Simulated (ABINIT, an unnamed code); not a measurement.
# How the form of the self-energy moves the gap of BeSe (F-43m), part 2 of 2

Wanted: the gap of BeSe (F-43m) under several approximations.

ABINIT 10.8.3.22 (patched build); PBE and many-body steps on it, plane waves. Known limits of the many-body steps: not at the basis limit; exchange with frozen shells missing; no spin-orbit coupling; coarse k mesh.

So far. Step 5 (G0W0, Hybertsen-Louie plasmon pole): Against G0W0 in ABINIT (4×4×4 mesh, 40 bands, screening to 114.3 eV, Godby-Needs plasmon pole), the gap moves by −0.035 eV. Step 6 (G0W0, von der Linden-Horsch plasmon pole): Against G0W0 in ABINIT (4×4×4 mesh, 40 bands, screening to 114.3 eV, Godby-Needs plasmon pole), the gap moves by −0.018 eV.

The database entry behind the starting cell differs from later determinations by our own check (about 1.3 % short), so it need not match the best structure at ambient conditions.

## Step 7: One-shot COHSEX

This step: one-shot COHSEX on PBE, plane waves, norm-conserving pseudopotentials.

File run.abi:

```
acell 3*1.0 Angstrom
rprim 
  -0.000000000000 2.535000000000 2.535000000000
  2.535000000000 0.000000000000 2.535000000000
  2.535000000000 2.535000000000 -0.000000000000
ntypat 2
znucl 4 34
natom 2
typat 1 2
xred 
  0.000000000000 0.000000000000 0.000000000000
  0.250000000000 0.250000000000 0.250000000000
pp_dirpath "pseudos"
pseudos "Be.upf, Se.upf"
ecut 39
ngkpt 4 4 4
nshiftk 1
shiftk 0 0 0
kptopt 1
chksymbreak 0
istwfk *1
occopt 1
irdwfk 1
optdriver 4
nband 40
gwcalctyp 7
ecutsigx 39
symsigma 1
nkptgw 2
kptgw 
  0.0000000000 0.0000000000 0.0000000000
  0.5000000000 0.5000000000 0.0000000000
bdgw 
  8 14
  9 12
ecuteps 4.2
irdscr 1
indata_prefix "in"
outdata_prefix "out"
tmpdata_prefix "tmp"
```

On the command line:

```bash
abinit run.abi > log
```

Numbers of over 12 decimals in the logs are rounded to 6 here.

What it wrote:

```text
.Version 10.8.3.22 of ABINIT. v10.8.2 released Aug 2026.

 Symmetries : space group F-4 3 m (#216); Bravais cF (face-center cubic)
[... echo of the input left out ...]
== DATASET  1 ==================================================================
-   mpi_nproc: 1, omp_nthreads: -1 (-1 if OMP is not activated)

--- !DatasetInfo
iteration_state: {dtset: 1, }
dimensions: {natom: 2, nkpt: 8, mband: 40, nsppol: 1, nspinor: 1, nspden: 1, mpw: 2637, }
cutoff_energies: {ecut:  39.0, pawecutdg:  -1.0, }
[...]
Band     E0 <VxcDFT>   SigX SigC(E0)      Z dSigC/dE  Sig(E)    E-E0       E
[...]
11   6.631  -9.438  -5.262  -5.142   1.000   0.000 -10.403  -0.965   5.666
       12   8.295 -10.266  -5.601  -5.341   1.000   0.000 -10.942  -0.676   7.619

== END DATASET(S) ==============================================================
================================================================================

 -outvars: echo values of variables after computation  --------
           etotal      0.0000000000E+00
            nband          40
             nkpt           8
          spgroup         216
 [... the other variables as echoed above ...]

 Calculation completed.
```

Numbers from this step:

```
quasiparticle gap on the points computed              : 4.692 eV
starting gap on the mesh                              : 2.536 eV
k of the valence top                                  : 0, 0, 0
k of the conduction bottom                            : 0.5, 0.5, 0
least direct quasiparticle gap on the computed points : 6.916 eV
```

Against G0W0 in ABINIT (4×4×4 mesh, 40 bands, screening to 114.3 eV, Godby-Needs plasmon pole), the gap moves by +0.480 eV.

## Step 8: One-shot Hartree-Fock

This step: one-shot Hartree-Fock on PBE, plane waves, norm-conserving pseudopotentials.

Edit run.abi of step 7 so:

```diff
@@ -24,4 +24,4 @@
 optdriver 4
-nband 40
-gwcalctyp 7
+nband 14
+gwcalctyp 5
 ecutsigx 39
@@ -35,4 +35,4 @@
   9 12
-ecuteps 4.2
-irdscr 1
+ixc_sigma 40
+fftgw 31
 indata_prefix "in"
```

On the command line:

```bash
abinit run.abi > log
```

What it wrote:

```text
.Version 10.8.3.22 of ABINIT. v10.8.2 released Aug 2026.

 Symmetries : space group F-4 3 m (#216); Bravais cF (face-center cubic)
[... echo of the input left out ...]
== DATASET  1 ==================================================================
-   mpi_nproc: 1, omp_nthreads: -1 (-1 if OMP is not activated)

--- !DatasetInfo
iteration_state: {dtset: 1, }
dimensions: {natom: 2, nkpt: 8, mband: 14, nsppol: 1, nspinor: 1, nspden: 1, mpw: 2637, }
cutoff_energies: {ecut:  39.0, pawecutdg:  -1.0, }
[...]
Band     E0 <VxcDFT>   SigX SigC(E0)      Z dSigC/dE  Sig(E)    E-E0       E
[...]
11   6.631  -9.438  -5.262   0.000   1.000   0.000  -5.262   4.177  10.808
       12   8.295 -10.266  -5.601   0.000   1.000   0.000  -5.601   4.665  12.960

== END DATASET(S) ==============================================================
================================================================================

 -outvars: echo values of variables after computation  --------
           etotal      0.0000000000E+00
            nband          14
             nkpt           8
          spgroup         216
 [... the other variables as echoed above ...]

 Calculation completed.
```

This step gave:

```yaml
quasiparticle_gap_on_the_points_computed: 10.39 eV
starting_gap_on_the_mesh: 2.536 eV
k_of_the_valence_top: 0, 0, 0
k_of_the_conduction_bottom: 0.5, 0.5, 0
least_direct_quasiparticle_gap_on_the_computed_points: 13.00 eV
```

Against G0W0 in ABINIT (4×4×4 mesh, 40 bands, screening to 114.3 eV, Godby-Needs plasmon pole), the gap moves by +6.177 eV.

## Step 9: Screening, 4×4×4 mesh, 40 bands, screening to 114.3 eV

This step: RPA screening on PBE, plane waves, norm-conserving pseudopotentials.

Edit run.abi of step 8 so:

```diff
@@ -23,16 +23,14 @@
 irdwfk 1
-optdriver 4
-nband 14
-gwcalctyp 5
-ecutsigx 39
-symsigma 1
-nkptgw 2
-kptgw 
-  0.0000000000 0.0000000000 0.0000000000
-  0.5000000000 0.5000000000 0.0000000000
-bdgw 
-  8 14
-  9 12
-ixc_sigma 40
-fftgw 31
+optdriver 3
+nband 40
+ecuteps 4.2
+inclvkb 2
+awtr 1
+symchi 1
+gwcalctyp 2
+nfreqre 16
+freqremax 40 eV
+nfreqim 8
+spmeth 1
+nomegasf 120
 indata_prefix "in"
```

On the command line:

```bash
abinit run.abi > log
```

What it wrote:

```text
.Version 10.8.3.22 of ABINIT. v10.8.2 released Aug 2026.

 Symmetries : space group F-4 3 m (#216); Bravais cF (face-center cubic)
[... echo of the input left out ...]
== DATASET  1 ==================================================================
-   mpi_nproc: 1, omp_nthreads: -1 (-1 if OMP is not activated)

--- !DatasetInfo
iteration_state: {dtset: 1, }
dimensions: {natom: 2, nkpt: 8, mband: 40, nsppol: 1, nspinor: 1, nspden: 1, mpw: 2637, }
cutoff_energies: {ecut:  39.0, pawecutdg:  -1.0, }
electrons: {nelect:   2.00000000E+01, charge:   0.00000000E+00, occopt:   1.00000000E+00, tsmear:   1.00000000E-02, }

 SCREENING: Calculation of the susceptibility and dielectric matrices

 Based on a program developped by R.W. Godby, V. Olevano, G. Onida, and L. Reining.
 Incorporated in ABINIT by V. Olevano, G.-M. Rignanese, and M. Torrent.
.Using double precision arithmetic ; gwpc =  8

[... cell and pseudopotentials left out ...]
--------------------------------------------------------------------------------

 ==== K-mesh for the wavefunctions ====
 Number of points in the irreducible wedge :     8
[... list of points left out ...]
 Together with 24 symmetry operations and time-reversal symmetry
 yields    64 points in the full Brillouin Zone.

 ==== Q-mesh for the screening function ====
 Number of points in the irreducible wedge :     8
[... list of points left out ...]
 Together with 24 symmetry operations and time-reversal symmetry
 yields    64 points in the full Brillouin Zone.

 setmesh: FFT mesh size selected  =    25x   25x   25
          total number of points  =        15625

 vcoul_init : cutoff-mode = AUXILIARY_FUNCTION
 q-points for optical limit:   1
     1)      0.000010    0.000020    0.000030

- screening: taking advantage of time-reversal symmetry
- Maximum band index for partially occupied states nbvw = 10
- Remaining bands to be divided among processors   nbcw = 30
- Number of bands treated by each node ~30

 Number of electrons calculated from density =   20.0000; Expected =   20.0000
 average of density, n =  0.090964
 r_s =    1.3794
 omega_plasma =   29.0931 [eV]

 calculating chi0 at frequencies [eV] :
  1    0.000000E+00    0.000000E+00
  2    2.666667E+00    0.000000E+00
  3    5.333333E+00    0.000000E+00
[...]
23    0.000000E+00    7.409512E+01
 24    0.000000E+00    1.043267E+02

--------------------------------------------------------------------------------
  q-point number  1        q = ( 0.000000, 0.000000, 0.000000) [r.l.u.]
--------------------------------------------------------------------------------
[... chi0 elements left out ...]
  [... further frequencies ...]

 No. of calculated frequencies >  15, stop printing
 For q-point:  0.000010 0.000020 0.000030
  dielectric constant =   6.9780
  dielectric constant without local fields =   7.9771

  Average fulfillment of the sum rule on Im[epsilon] for q-point    1 :     40.19  [%]
[... wings left out ...]
  q-point number  2        q = ( 0.250000, 0.000000, 0.000000) [r.l.u.]
--------------------------------------------------------------------------------
[... chi0 elements left out ...]
  [... further frequencies ...]

 No. of calculated frequencies >  15, stop printing
  Average fulfillment of the sum rule on Im[epsilon] for q-point    2 :     51.61  [%]

 [... 6 further q-points ...]
```

Numbers from this step:

| Property | Result |
| --- | --- |
| ε∞ with local fields, on this mesh, along the program's q direction | 6.978 |
| the same without local fields | 7.977 |
| plasma frequency | 29.09 eV |
| plane waves in the screening matrix | 89 |

## Step 10: G0W0, contour deformation

This step: G0W0 on PBE, plane waves, norm-conserving pseudopotentials.

Edit run.abi of step 9 so:

```diff
@@ -23,14 +23,16 @@
 irdwfk 1
-optdriver 3
+optdriver 4
 nband 40
+gwcalctyp 2
+ecutsigx 39
+symsigma 1
+nkptgw 2
+kptgw 
+  0.0000000000 0.0000000000 0.0000000000
+  0.5000000000 0.5000000000 0.0000000000
+bdgw 
+  8 14
+  9 12
 ecuteps 4.2
-inclvkb 2
-awtr 1
-symchi 1
-gwcalctyp 2
-nfreqre 16
-freqremax 40 eV
-nfreqim 8
-spmeth 1
-nomegasf 120
+irdscr 1
 indata_prefix "in"
```

On the command line:

```bash
abinit run.abi > log
```

What it wrote:

```text
.Version 10.8.3.22 of ABINIT. v10.8.2 released Aug 2026.

 Symmetries : space group F-4 3 m (#216); Bravais cF (face-center cubic)
[... echo of the input left out ...]
== DATASET  1 ==================================================================
-   mpi_nproc: 1, omp_nthreads: -1 (-1 if OMP is not activated)

--- !DatasetInfo
iteration_state: {dtset: 1, }
dimensions: {natom: 2, nkpt: 8, mband: 40, nsppol: 1, nspinor: 1, nspden: 1, mpw: 2637, }
cutoff_energies: {ecut:  39.0, pawecutdg:  -1.0, }
[...]
Band     E0 <VxcDFT>   SigX SigC(E0)      Z dSigC/dE  Sig(E)    E-E0       E
[...]
12   8.295 -10.266  -5.601  -3.699   0.812  -0.232  -9.482   0.784   9.079
       12   0.000   0.000   0.000  -0.000   0.000   0.000  -0.000  -0.000  -0.000

== END DATASET(S) ==============================================================
================================================================================

 -outvars: echo values of variables after computation  --------
           etotal      0.0000000000E+00
            nband          40
             nkpt           8
          spgroup         216
 [... the other variables as echoed above ...]

 Calculation completed.
```

Numbers from this step:

```yaml
g0w0_gap_on_the_points_computed: 4.214 eV
starting_gap_on_the_mesh: 2.536 eV
k_of_the_valence_top: 0, 0, 0
k_of_the_conduction_bottom: 0.5, 0.5, 0
least_direct_g0w0_gap_on_the_computed_points: 6.397 eV
```

Against G0W0 in ABINIT (4×4×4 mesh, 40 bands, screening to 114.3 eV, Godby-Needs plasmon pole), the gap moves by +0.002 eV.

## Step 11: The runs together

```tsv
run	mesh	bands	screening cutoff (eV)	DFT gap (eV)	gap on the mesh (eV)	direct (eV)	ε∞ used
G0W0, Godby-Needs plasmon pole	4×4×4	40	114.3	2.536	4.212	6.422	6.90
G0W0, Hybertsen-Louie plasmon pole	4×4×4	40	114.3	2.536	4.177	6.405	6.90
G0W0, von der Linden-Horsch plasmon pole	4×4×4	40	114.3	2.536	4.194	6.534	6.90
one-shot COHSEX	4×4×4	40	114.3	2.536	4.692	6.916	6.90
one-shot Hartree-Fock	4×4×4	-	-	2.536	10.389	13.002	-
G0W0, contour deformation	4×4×4	40	114.3	2.536	4.214	6.397	6.98
```

## Step 12: What came out

| Quantity | Value |
| --- | --- |
| G0W0, Godby-Needs plasmon pole | 4.212 eV |
| G0W0, Hybertsen-Louie plasmon pole | 4.177 eV |
| G0W0, von der Linden-Horsch plasmon pole | 4.194 eV |
| one-shot COHSEX | 4.692 eV |
| one-shot Hartree-Fock | 10.389 eV |
| G0W0, contour deformation | 4.214 eV |
| known limits | not at the basis limit; exchange with frozen shells missing; no spin-orbit coupling; coarse k mesh |

In words: G0W0, Hybertsen-Louie plasmon pole: −0.035 eV against G0W0, Godby-Needs plasmon pole. G0W0, von der Linden-Horsch plasmon pole: −0.018 eV against G0W0, Godby-Needs plasmon pole. One-shot COHSEX: +0.480 eV against G0W0, Godby-Needs plasmon pole. One-shot Hartree-Fock: +6.177 eV against G0W0, Godby-Needs plasmon pole. G0W0, contour deformation: +0.002 eV against G0W0, Godby-Needs plasmon pole. Bare exchange alone opens the gap to 10.39 eV; against G0W0, correlation takes back 6.18 eV. Static COHSEX lies above G0W0: it lacks the factor Z and overstates the Coulomb hole of the filled states. Bands and cutoff are finite, so the gap is not at the basis limit. The miss can reach some tenths of an eV and take either sign; the mesh is an error of its own. In the G0W0 runs levels were corrected at 2 k points alone, so a gap called «on the mesh» is the least over those, and an edge elsewhere would be missed. The 4×4×4 mesh is coarse for this cell, which bears on the long-range parts of exchange and screening. The norm-conserving file of at least one element keeps a d shell over frozen s and p shells of the same row. Exchange with those shells is missing from the self-energy, an error of 0.3 to 0.9 eV in cases checked, whose sign depends on which edge lies on those atoms. The many-body steps are scalar-relativistic: spin-orbit coupling is not in them.

[Paths, hosts, dates, memory and timing lines, banners, echoed tables and standing remarks are left out of the program output.]

[Logs are printed without paths, hosts, clocks, repeated set-up lines and the standing remarks that a program may print on its own settings, such as how far it seeks lower states.]

[Runs of the session that timed out or met a known fault of the program may be left out.]

[Hosts, paths, dates, database ids (printed as entryN), source tags and the programs' standing remarks are cut or masked in the printed files.]

[G0W0 gaps are taken among the corrected bands and points alone; a level outside them can change the order at an edge.]

[Where the unnamed code stands beside ABINIT at settings called matched, ABINIT's density can come from a denser mesh and the files from another edition; pairs whose starting gaps differed by over 0.03 eV were left out, so agreement reads better than it is.]
